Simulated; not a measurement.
# λ, α²F and ρ(T) of YbAl3 (Pm-3m)

Aim: how strongly do electrons couple to phonons in YbAl3 (Pm-3m), and what resistivity does that give?

Program: an electronic-structure code. Level of theory: DFT PBEsol, scalar-relativistic, plane waves, PAW. Results are calculated unless marked as measured.

The experiments to compare with:

For YbAl3 (earlier work on bulk material), “Terahertz Electrodynamics of Mixed-Valent YbAl3 and LuAl3 Thin Films” (2020, arxiv:2012.02881) quotes earlier work: Sommerfeld coefficient γ (electronic specific heat coefficient, unit as printed) 40 mJ/(mol K²).

## (1) Starting point

It takes space group Pm-3m (No. 221, cubic). Conventional cell: a = 4.292 Å, b = 4.292 Å, c = 4.292 Å, α = 90.00°, β = 90.00°, γ = 90.00°. Nearest to Yb lie 12 Al at 3.03 Å. Al has 4 Yb at 3.03 Å and 8 Al at 3.03 Å nearest. Farther neighbours are not listed.

Coordinates:

```cif
data_structure
_symmetry_space_group_name_H-M 'P 1'
_symmetry_Int_Tables_number 1
_cell_length_a 4.2921
_cell_length_b 4.2921
_cell_length_c 4.2921
_cell_angle_alpha 90.000
_cell_angle_beta 90.000
_cell_angle_gamma 90.000
_cell_volume 79.07
loop_
_atom_site_label
_atom_site_type_symbol
_atom_site_fract_x
_atom_site_fract_y
_atom_site_fract_z
_atom_site_occupancy
Yb1 Yb 0.00000 0.00000 0.00000 1
Al2 Al 0.00000 0.50000 0.50000 1
Al3 Al 0.50000 0.50000 0.00000 1
Al4 Al 0.50000 0.00000 0.50000 1
```

## (2) Relaxation

Lattice constant and positions set the bands and the force constants, so the cell is relaxed first.

File input.yaml:

```yaml
crystal:
  lattice:
    - [4.2921, 0.0, 0.0]
    - [0.0, 4.2921, 0.0]
    - [0.0, 0.0, 4.2921]
  atoms:
    - { symbol: Yb, position: [0.0, 0.0, 0.0] }
    - { symbol: Al, position: [0.0, 0.5, 0.5] }
    - { symbol: Al, position: [0.5, 0.5, 0.0] }
    - { symbol: Al, position: [0.5, 0.0, 0.5] }
kpoints:
  mp_grid: { grid: [8, 8, 8] }
hamiltonian:
  xc: pbesol
scf:
  occupations: { method: gaussian, width: 0.1 }
output:
  forces: true
  stress: true
  eigenvalues: true
relax:
  adjacent_minimum: "off"
  f_tol: 0.005
  max_steps: 80
  cell: { stress_tol: 0.05 }
```

Run with:

```console
dft run input.yaml --threads 8 --pin off --max-ram 16384MiB --backend cpu --events-out ev --progress --plain --runs-dir out
```

Numbers of over 12 decimals in the logs are rounded to 6 here.

Log:

```text
Engine: dft, aarch64-unknown-linux-gnu
Pseudopotentials: kind: paw
Pseudopotential: Yb, paw, valence charge 24, recommended cutoff 420 eV (normal), Yb.paw
Pseudopotential: Al, paw, valence charge 3, recommended cutoff 420 eV (normal), Al.paw
Functional definition: PBEsol
  exchange = pbesol_x
  correlation = pbesol_c
Crystal: 4 atoms, lattice volume = 79.070 Å³
Basis set: ecut = 420 eV, 1551 PW (Γ), exchange–correlation on 60×60×60 points (8 copies of the dense FFT grid, shifted against one another)
Bands: 21, of which v1, the nominal top of the filled ones, is band 17 counted from 1 (16 counted from 0)
Symmetry: 48 space group operations
Space group: Pm-3m (ITA 221), of the structure as read, at distance tolerance 4.3e-5 Å
k-points: 35 of 512
Non-local potential: Yb, projectors of the file, l = 0: 3, l = 1: 2, l = 2: 2, l = 3: 3
Non-local potential: Al, projectors of the file, l = 0: 2, l = 1: 2, l = 2: 1
PAW form: soft (Blöchl's): semilocal exchange-correlation on the pseudo side does not see the compensation charge
PAW frozen core: Yb, regenerated for the run's functional, and the local potential with it (the file was generated under x = pbe(κ = 0.804, μ = 0.219515), c = pbe(β = 0.066725))
PAW frozen core: Al, regenerated for the run's functional, and the local potential with it (the file was generated under x = pbe(κ = 0.804, μ = 0.219515), c = pbe(β = 0.066725))
PAW one-centre angular grid: Yb, 590 points (default); XC on 64 Gauss nodes
PAW one-centre angular grid: Al, 110 points (default); XC on 64 Gauss nodes
Initial density: superposition of atomic densities (neutral atoms: chi_scale 0, normalization atom), corrected by the library's trained network
Initial wavefunctions: pseudopotential atomic-orbital guess
Functional: x = pbesol(κ = 0.804, μ = 0.123457), c = pbesol(β = 0.046)
SCF iter   1: F=—  HF=-15251.565741 eV  |F-HF|=—  |Δ(HF+E_count)|=         —  Δρ=1.12e-2  dr2=1.16e-1  ethr=1.77e-3  ⟨swp⟩=6.5  Hψ=4024  notcnv=0
preconditioner: auto → Kerker (q_TF=auto, 2.359 Å⁻¹)  [metal: Δε(μ)=0.043 eV  Ē_g=4.260 eV  σ=0.100 eV  W_gap=0.24  n_scr=18 (ndim 8)  ℏωp=20.9 eV  f_vac=0.000  D(μ)=1.81/eV (n_scr^D=6)]
SCF iter   2: F=—  HF=-15251.558725 eV  |F-HF|=—  |Δ(HF+E_count)|=   7.02e-3  Δρ=4.13e-3  dr2=2.14e-2  ethr=3.50e-4  ⟨swp⟩=1.6  Hψ=1051  notcnv=0
SCF iter   3: F=—  HF=-15251.556137 eV  |F-HF|=—  |Δ(HF+E_count)|=   2.59e-3  Δρ=1.60e-3  dr2=4.05e-3  ethr=6.49e-5  ⟨swp⟩=1.5  Hψ=909  notcnv=0
SCF iter   4: F=—  HF=-15251.555670 eV  |F-HF|=—  |Δ(HF+E_count)|=   4.67e-4  Δρ=3.56e-4  dr2=1.76e-4  ethr=1.23e-5  ⟨swp⟩=1.7  Hψ=859  notcnv=0
SCF iter   5: F=—  HF=-15251.555661 eV  |F-HF|=—  |Δ(HF+E_count)|=   9.47e-6  Δρ=1.22e-4  dr2=7.70e-6  ethr=5.33e-7  ⟨swp⟩=2.2  Hψ=1267  notcnv=0
SCF iter   6: F=—  HF=-15251.555698 eV  |F-HF|=—  |Δ(HF+E_count)|=   3.70e-5  Δρ=5.69e-5  dr2=2.40e-6  ethr=2.33e-8  ⟨swp⟩=2.2  Hψ=1249  notcnv=0
SCF iter   7: F=—  HF=-15251.555697 eV  |F-HF|=—  |Δ(HF+E_count)|=   1.02e-6  Δρ=7.13e-6  dr2=4.34e-8  ethr=3.03e-10  ⟨swp⟩=7.2  Hψ=4549  notcnv=0
SCF iter   8: F=-15251.555697 eV  HF=-15251.555697 eV  |F-HF|=4.70e-9  |Δ(HF+E_count)|=   7.62e-8  Δρ=1.11e-6  dr2=8.65e-10  ethr=1.32e-10  ⟨swp⟩=5.8  Hψ=3306  notcnv=0
SCF 1 converged in 8 iterations: F = -15251.555697 eV  dr2 = 8.65e-10
  greatest PAW one-centre occupation: 0.997 electrons in one spin orbital (limit 2), on the Yb atom at site 0 (counted from 0), in its partial waves of l = 0
relax step   1: F+E_penalty+E_count = -15251.55569665 eV  Δ(F+E_penalty+E_count) = +0.000e0 eV  max|allowed force component| = 1.113e-30 eV/Å  Δτ_max = 0.0000 Å  P = -5.131 GPa  Ω = 79.070 Å³  (8 SCF iters, dr2 threshold 1.00e-7 eV, accepted)
Crystal: 4 atoms, lattice volume = 70.066 Å³
Basis set: ecut = 420 eV, 1357 PW (Γ), exchange–correlation on 60×60×60 points (8 copies of the dense FFT grid, shifted against one another)
Initial density: handed on by an earlier stage of this run
Initial wavefunctions: those handed on with the density
SCF iter   1: F=—  HF=-15251.770943 eV  |F-HF|=—  |Δ(HF+E_count)|=         —  Δρ=6.37e-2  dr2=2.46e0  ethr=3.10e-3  ⟨swp⟩=6.8  Hψ=3942  notcnv=0
preconditioner: auto → Kerker (q_TF=auto, 2.407 Å⁻¹)  [metal: Δε(μ)=0.029 eV  Ē_g=8.489 eV  σ=0.100 eV  W_gap=0.16  n_scr=18 (ndim 8)  ℏωp=24.7 eV  f_vac=0.000  D(μ)=5.22/eV (n_scr^D=56)]
SCF iter   2: F=—  HF=-15251.667065 eV  |F-HF|=—  |Δ(HF+E_count)|=   1.04e-1  Δρ=2.82e-2  dr2=5.08e-1  ethr=3.10e-3  ⟨swp⟩=1.7  Hψ=1063  notcnv=0
SCF iter   3: F=—  HF=-15251.636509 eV  |F-HF|=—  |Δ(HF+E_count)|=   3.06e-2  Δρ=9.48e-3  dr2=6.56e-2  ethr=1.54e-3  ⟨swp⟩=1.2  Hψ=736  notcnv=0
SCF iter   4: F=—  HF=-15251.632857 eV  |F-HF|=—  |Δ(HF+E_count)|=   3.65e-3  Δρ=2.53e-3  dr2=5.75e-3  ethr=1.99e-4  ⟨swp⟩=1.1  Hψ=734  notcnv=0  defer=2
SCF iter   5: F=—  HF=-15251.632441 eV  |F-HF|=—  |Δ(HF+E_count)|=   4.16e-4  Δρ=4.80e-4  dr2=2.11e-4  ethr=1.74e-5  ⟨swp⟩=1.2  Hψ=774  notcnv=0  defer=2
SCF iter   6: F=—  HF=-15251.632381 eV  |F-HF|=—  |Δ(HF+E_count)|=   6.04e-5  Δρ=2.64e-4  dr2=5.35e-5  ethr=6.39e-7  ⟨swp⟩=2.0  Hψ=1283  notcnv=0  defer=5
SCF iter   7: F=—  HF=-15251.632458 eV  |F-HF|=—  |Δ(HF+E_count)|=   7.76e-5  Δρ=1.06e-4  dr2=5.89e-6  ethr=1.62e-7  ⟨swp⟩=1.7  Hψ=902  notcnv=0  defer=5
SCF iter   8: F=—  HF=-15251.632452 eV  |F-HF|=—  |Δ(HF+E_count)|=   5.96e-6  Δρ=5.12e-5  dr2=2.06e-6  ethr=1.79e-8  ⟨swp⟩=2.1  Hψ=1273  notcnv=0  defer=6
SCF iter   9: F=-15251.632452 eV  HF=-15251.632452 eV  |F-HF|=1.82e-7  |Δ(HF+E_count)|=   2.40e-7  Δρ=7.76e-6  dr2=3.30e-8  ethr=1.21e-9  ⟨swp⟩=5.2  Hψ=3598  notcnv=0
SCF 2 converged in 9 iterations: F = -15251.632452 eV  dr2 = 3.30e-8
relax step   2: F+E_penalty+E_count = -15251.63245177 eV  Δ(F+E_penalty+E_count) = -7.676e-2 eV  max|allowed force component| = 2.979e-31 eV/Å  Δτ_max = 0.0000 Å  P = +3.401 GPa  Ω = 70.066 Å³  energy of the carried Pulay correction = +2.209e-3 eV  (9 SCF iters, dr2 threshold 4.00e-7 eV, accepted)
Crystal: 4 atoms, lattice volume = 73.397 Å³
Basis set: ecut = 420 eV, 1365 PW (Γ), exchange–correlation on 60×60×60 points (8 copies of the dense FFT grid, shifted against one another)
iter 1 solved again at ethr=6.18e-4 eV; its pass at ethr=3.10e-3 eV (dr2=2.04e-1 eV) is discarded
SCF iter   1: F=—  HF=-15251.681224 eV  |F-HF|=—  |Δ(HF+E_count)|=         —  Δρ=1.81e-2  dr2=2.05e-1  ethr=6.18e-4  ⟨swp⟩=1.0  Hψ=4835  notcnv=0
preconditioner: auto → Kerker (q_TF=auto, 2.388 Å⁻¹)  [metal: Δε(μ)=0.048 eV  Ē_g=8.664 eV  σ=0.100 eV  W_gap=0.26  n_scr=18 (ndim 8)  ℏωp=24.1 eV  f_vac=0.000  D(μ)=1.68/eV (n_scr^D=6)]
SCF iter   2: F=—  HF=-15251.663279 eV  |F-HF|=—  |Δ(HF+E_count)|=   1.79e-2  Δρ=5.02e-3  dr2=1.66e-2  ethr=6.18e-4  ⟨swp⟩=1.6  Hψ=788  notcnv=0
SCF iter   3: F=—  HF=-15251.661062 eV  |F-HF|=—  |Δ(HF+E_count)|=   2.22e-3  Δρ=1.01e-3  dr2=9.11e-4  ethr=5.03e-5  ⟨swp⟩=1.7  Hψ=852  notcnv=0
SCF iter   4: F=—  HF=-15251.660922 eV  |F-HF|=—  |Δ(HF+E_count)|=   1.40e-4  Δρ=3.86e-4  dr2=1.06e-4  ethr=2.76e-6  ⟨swp⟩=2.1  Hψ=1160  notcnv=0
SCF iter   5: F=—  HF=-15251.661041 eV  |F-HF|=—  |Δ(HF+E_count)|=   1.18e-4  Δρ=1.23e-4  dr2=1.25e-5  ethr=3.21e-7  ⟨swp⟩=2.0  Hψ=1308  notcnv=0
SCF iter   6: F=—  HF=-15251.661036 eV  |F-HF|=—  |Δ(HF+E_count)|=   4.96e-6  Δρ=1.56e-4  dr2=1.67e-5  ethr=3.79e-8  ⟨swp⟩=2.2  Hψ=1291  notcnv=0
SCF iter   7: F=—  HF=-15251.661034 eV  |F-HF|=—  |Δ(HF+E_count)|=   1.76e-6  Δρ=5.83e-5  dr2=2.16e-6  ethr=3.79e-8  ⟨swp⟩=1.0  Hψ=743  notcnv=0
SCF iter   8: F=—  HF=-15251.661034 eV  |F-HF|=—  |Δ(HF+E_count)|=   3.90e-7  Δρ=2.93e-6  dr2=7.91e-9  ethr=1.21e-9  ⟨swp⟩=5.9  Hψ=3422  notcnv=0
SCF iter   9: F=-15251.661033 eV  HF=-15251.661033 eV  |F-HF|=4.25e-9  |Δ(HF+E_count)|=   6.45e-8  Δρ=1.01e-6  dr2=6.85e-10  ethr=2.40e-11  ⟨swp⟩=5.7  Hψ=3215  notcnv=0
SCF 3 converged in 9 iterations: F = -15251.661033 eV  dr2 = 6.85e-10
relax step   3: F+E_penalty+E_count = -15251.66103349 eV  Δ(F+E_penalty+E_count) = -2.858e-2 eV  max|allowed force component| = 2.814e-31 eV/Å  Δτ_max = 0.0000 Å  P = -0.418 GPa  Ω = 73.397 Å³  energy of the carried Pulay correction = +1.361e-3 eV  (9 SCF iters, dr2 threshold 4.00e-7 eV, accepted)
[...]
relax step   4: F+E_penalty+E_count = -15251.66166277 eV  Δ(F+E_penalty+E_count) = -6.293e-4 eV  max|allowed force component| = 2.732e-31 eV/Å  Δτ_max = 0.0000 Å  P = -0.015 GPa  Ω = 73.006 Å³  energy of the carried Pulay correction = +1.459e-3 eV  (6 SCF iters, dr2 threshold 4.00e-7 eV, accepted)
Initial wavefunctions: pseudopotential atomic-orbital guess (no wavefunctions were taken with the density)
iter 1 solved again at ethr=2.75e-7 eV; its pass at ethr=3.10e-3 eV (dr2=9.09e-5 eV) is discarded
SCF iter   1: F=—  HF=-15251.660541 eV  |F-HF|=—  |Δ(HF+E_count)|=         —  Δρ=3.95e-5  dr2=1.59e-7  ethr=2.75e-7  ⟨swp⟩=3.5  Hψ=6189  notcnv=0
preconditioner: auto → Kerker (q_TF=auto, 2.390 Å⁻¹)  [metal: Δε(μ)=0.068 eV  Ē_g=8.580 eV  σ=0.100 eV  W_gap=0.37  n_scr=18 (ndim 8)  ℏωp=24.2 eV  f_vac=0.000  D(μ)=2.00/eV (n_scr^D=18)]
SCF iter   2: F=—  HF=-15251.660626 eV  |F-HF|=—  |Δ(HF+E_count)|=   8.49e-5  Δρ=3.30e-5  dr2=4.40e-7  ethr=4.80e-10  ⟨swp⟩=3.1  Hψ=1653  notcnv=0
SCF iter   3: F=—  HF=-15251.660626 eV  |F-HF|=—  |Δ(HF+E_count)|=   1.37e-7  Δρ=1.12e-5  dr2=9.18e-8  ethr=4.80e-10  ⟨swp⟩=2.0  Hψ=1312  notcnv=0
SCF iter   4: F=—  HF=-15251.660626 eV  |F-HF|=—  |Δ(HF+E_count)|=   1.60e-8  Δρ=3.01e-6  dr2=6.60e-9  ethr=2.78e-10  ⟨swp⟩=2.0  Hψ=980  notcnv=0
iter 5 did not close the SCF: its close was put off for the readings that it lacked (scf_convergence_deferred on its scf_iter line)
SCF iter   5: F=-15251.660626 eV  HF=-15251.660626 eV  |F-HF|=5.64e-11  |Δ(HF+E_count)|=   1.36e-9  Δρ=4.82e-7  dr2=3.96e-11  ethr=2.00e-11  ⟨swp⟩=2.5  Hψ=1317  notcnv=0
SCF iter   6: F=-15251.660626 eV  HF=-15251.660626 eV  |F-HF|=3.64e-12  |Δ(HF+E_count)|=  6.18e-11  Δρ=1.10e-7  dr2=6.45e-12  ethr=1.00e-12  ⟨swp⟩=4.5  Hψ=3507  notcnv=0
SCF 5 converged in 6 iterations: F = -15251.660626 eV  dr2 = 6.45e-12
relax step   5: F+E_penalty+E_count = -15251.66062614 eV  Δ(F+E_penalty+E_count) = +1.037e-3 eV  max|allowed force component| = 3.965e-31 eV/Å  Δτ_max = 0.0000 Å  P = -0.037 GPa  Ω = 73.006 Å³  stress off target by 3.74e-2 GPa  SCF on the basis re-selected at this cell (its energy is not comparable with the rows above)  (6 SCF iters)
basis re-selected at this cell: Δ(F+E_penalty+E_count) = +1.037e-3 eV, ΔP = -0.023 GPa vs the last step (what re-selecting the basis moved, of the pressure what is left beyond the Pulay correction that the steps carried, after the strain that the cell walked since its last selection, with what the two solves' SCF thresholds leave and, on support functions, any second-order correction that the steps lacked; it is no m [...]
SCF converged after 6 iterations
Free energy (F): -15251.660626 eV
Harris-Foulkes:  -15251.660626 eV  (|F-HF|=3.64e-12)
Internal energy: -15251.650642 eV  (E = F + TS)
E sigma→0 (E₀):  -15251.655634 eV
Entropy (-TS):   -0.009984 eV (-2.496 meV/atom)
Fermi energy:    10.246314 eV
--- Per-component energies (eV) ---
  E_band       = 50.576619
  E_kinetic    = 436.632096
  E_local      = -7113.258153  (includes V_loc(G=0)·N_el)
  E_nonlocal   = 565.324405
  E_hartree    = 3169.758322
  E_xc         = -285.905775
  E_vxc        = -297.684864  (∫ρ·V_xc dr)
  E_paw        = -8590.388566  (= ΣΔE_a)
  E_vpaw       = 120.046273  (= ΣTr[D̂ρ^β])
  E_aug_tail   = -0.000005  (compensation charges beyond the density's cutoff)
  E_ewald      = -3434.999577
  E_core_change = 1.186611  (= ΣΔE_core)
  E_smearing   = -0.009984  (= −TS)
  E_closure    = -0.000000  (closes the sum)
  Σ components = -15251.660626   (vs F -15251.660626, Δ=0.00e0)
--- Forces (eV/Å), atoms counted from 1 ---
  atom   1  Yb    -0.00000000    -0.00000000     0.00000000
  atom   2  Al     0.00000000     0.00000000     0.00000000
  atom   3  Al    -0.00000000    -0.00000000     0.00000000
  atom   4  Al     0.00000000     0.00000000     0.00000000
  max |Σ_I F_I| component: 3.86e-31 eV/Å
--- Stress (GPa, compression-positive) ---
       -0.037434       0.000000       0.000000
        0.000000      -0.037434      -0.000000
        0.000000      -0.000000      -0.037434
  P = ⅓ Tr σ = -0.0374 GPa (-0.374 kbar)
--- Band table (eV; the first three rows and the last of 35) ---
  k-point 0: bands = [... 13 lower, 9.8294, 10.0787, 10.0787, 10.0787, 11.9096, 13.0150, 13.0150, 13.0150]
  k-point 1: bands = [... 13 lower, 9.8262, 10.0485, 10.0485, 10.1435, 12.5931, 12.7275, 12.7275, 13.0980]
  k-point 2: bands = [... 13 lower, 9.8187, 9.9664, 9.9664, 10.5877, 12.3351, 12.3351, 12.9728, 13.3204]
  k-point 34: bands = [... 13 lower, 9.8253, 9.8628, 9.8628, 9.8628, 9.8983, 11.5608, 15.6250, 15.6250]
--- Relaxed structure (4 steps of the walk, 4 accepted, 1 SCFs on fresh bases) ---
  F+E_penalty+E_count = -15251.66062614 eV   max|allowed force component| = 3.965e-31 eV/Å   (the final SCF, on the basis selected at the relaxed cell)
  cell:  # Å, volume = 73.0059 Å³
    - [4.179452, 0, 0]
    - [0, 4.179452, 0.0]
    - [0, 0.0, 4.179452]
  atoms:
    - { symbol: Yb, position: [0, 0, 0] }
    - { symbol: Al, position: [0, 0.5, 0.5] }
    - { symbol: Al, position: [0.5, 0.5, 0] }
    - { symbol: Al, position: [0.5, 0, 0.5] }
```

Run time: 3.5 s. Hardware: 8 threads of Arm Neoverse V2, shared host; peak memory 0.46 GiB.

Step by step:

```csv
step,energy less that of the first step (eV),largest force component (eV/Å),pressure (GPa),volume (Å³)
1,0.0000,0.0000,-5.13,79.07
2,-0.0768,0.0000,3.40,70.07
3,-0.1053,0.0000,-0.42,73.40
4,-0.1060,0.0000,-0.01,73.01
5*,-0.1049,0.0000,-0.04,73.01
```

Relaxation steps marked * repeat the geometry before them on a plane-wave basis chosen anew for their cell, so energy and pressure can jump there.

Forces are held to the 48 operations that the run works with; a distortion that breaks them can't arise in this run.

```csv
"conventional cell, symmetrised",before,after,change
a (Å),4.292,4.179,-2.6 %
b (Å),4.292,4.179,-2.6 %
c (Å),4.292,4.179,-2.6 %
volume (Å³/atom),19.77,18.25,-7.7 %
```

Final coordinates:

```xyz
4
Lattice="4.1795 0.0000 0.0000 0.0000 4.1795 0.0000 0.0000 0.0000 4.1795" Properties=species:S:1:pos:R:3 pbc="T T T"
Yb    0.0000    0.0000    0.0000
Al    0.0000    2.0897    2.0897
Al    2.0897    2.0897    0.0000
Al    2.0897    0.0000    2.0897
```

Numbers from this step:

```yaml
pressure: -0.03743 GPa
volume_per_atom: 18.25 Å³
metallic_on_mesh: yes
gap_on_the_k_mesh: 0 eV
```

The largest force is now zero by symmetry and the largest stress component 0.037 GPa, small enough for phonons.

(Part 1 of 3 ends here.)

[Logs are printed without paths, hosts, clocks, repeated set-up lines and the standing remarks that a program may print on its own settings, such as how far it seeks lower states.]

[Hosts, paths, dates, database ids (printed as entryN), source tags and the programs' standing remarks are cut or masked in the printed files.]
